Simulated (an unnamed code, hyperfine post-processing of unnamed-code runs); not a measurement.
# From spin density to shift: 1H in FeHO2 (Lepidocrocite)

A spin-polarised calculation (DFT, PBEsol+U, plane-wave PAW, default files (PAW set soft_2), collinear spin, scalar-relativistic; the unnamed code) with all Fe moments parallel (S = 2.5 each) puts a spin density ρ↑ − ρ↓ of 0.01977 e/Å³, counted along the moments, at one H nucleus (2 Fe through links of 115° (2)). Take g = 2, spin-only moments and Θ = 0 K (a pure Curie law); γ/2π of 1H is 42.5775 MHz/T.

**Task.** Find the contact field, the hyperfine constant and the contact shift at 330 K and 290 K, supposing that the crystal is a paramagnet with these local moments at both.

1. A spin density ρ_s carries a moment density μB ρ_s, and the contact field is B_c = (2μ₀/3) μB ρ_s. For 1 e/Å³ that is 7.769 T, so B_c = 0.1536 T.

2. With H = A S·I summed over the ions, A = γB_c/(2πS) = 42.5775 × 0.1536 / 2.5 = 2.62 MHz.

3. In a field B0 the paramagnet reaches only a fraction of saturation, M/M_sat = g μB (S + 1) B0 / [3 k_B (T − Θ)]. At 330 K this is 4.7495e-03 per tesla, or 2.23 % at 4.7 T.

4. The shift is that fraction of B_c over B0, so B0 drops out: δ = 0.1536 × 4.7495e-03 × 10⁶ = 730 ppm at 330 K.

5. At 290 K it scales by (330 − Θ)/(290 − Θ) = 1.138, to 830 ppm.

6. The sign says that the spin at the nucleus is parallel to the Fe moments, as where half-filled orbitals delocalise onto the site. Over this level and the 2 others of the session's ladder with the same moment and an open gap (any hybrids aside), the field runs from 0.146 to 0.159 T. Spin flips in this cell gave a rough Θ of -267 K, not relied on, which would scale the first shift by 0.55. The flip reverses only 4 of the 6 nearest couplings; if all are alike and farther ones are small, Θ would be near -401 K, and at 330 K every shift would be 0.45 times the value at Θ = 0. Orbital and pseudocontact parts are not included.

Run time: 26 s on 4 threads of Arm Neoverse V1, shared host (unnamed code, SCF and fields at the nuclei, PBEsol+U, spin-polarised, FeHO2, 8 atoms, k-mesh 8×8×6, cutoff 420 eV).

[Hosts, paths, dates, database ids (printed as entryN), source tags and the programs' standing remarks are cut or masked in the printed files.]
